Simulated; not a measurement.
Computed results, one entry a study.

```
! title: Lattice dynamics of SrAlH3 (Pm-3m)
! method: DFT PBEsol, scalar-relativistic, plane waves, PAW; PAW set soft_1
! program: unnamed code
! settings of one run: cutoff 420 eV, 8×8×8 k-mesh, 4×4×4 q-mesh, Methfessel-Paxton occupations, smearing width 0.2 eV, PAW set soft 1
! cost: 2 runs, 5.9 min in all on 4 threads of Arm Neoverse V1, shared host (the runs of this entry)
! notes: The program’s warnings: eigensolver not converged and vibrations at or below zero. With no gap, or one that is small against the smearing, the frequencies hang on the k mesh and the smearing, most of all near Kohn anomalies. The PAW files were made for PBE and serve the other functionals too. A phonon run warned that its eigensolver left some bands unconverged in a pass. These are harmonic frequencies at zero temperature: anharmonic shifts, linewidths and thermal expansion are left out.
! space group (within 0.01 Å): Pm-3m
! volume per atom: 18.2 Å³
! electronic character: no gap on this mesh
! highest optical mode at the zone centre (no LO-TO term): 1383 cm⁻¹
! lowest optical zone-centre mode: -604 cm⁻¹
! lowest mode on the q mesh (acoustic modes at Γ apart): -742 cm⁻¹
! highest frequency on the path or at a solved wavevector: 1451 cm⁻¹
! imaginary modes on the 4×4×4 q mesh: yes
CELL_PARAMETERS angstrom
4.49561 0.00000 0.00000
0.00000 4.49561 0.00000
0.00000 0.00000 4.49561
ATOMIC_POSITIONS crystal
Sr 0.50000 0.50000 0.50000
Al 0.00000 0.00000 0.00000
H 0.00000 0.50000 0.50000
H 0.50000 0.50000 0.00000
H 0.50000 0.00000 0.50000
```

[Logs are printed without paths, hosts, clocks, repeated set-up lines and the standing remarks that a program may print on its own settings, such as how far it seeks lower states.]

[Hosts, paths, dates, database ids (printed as entryN), source tags and the programs' standing remarks are cut or masked in the printed files.]
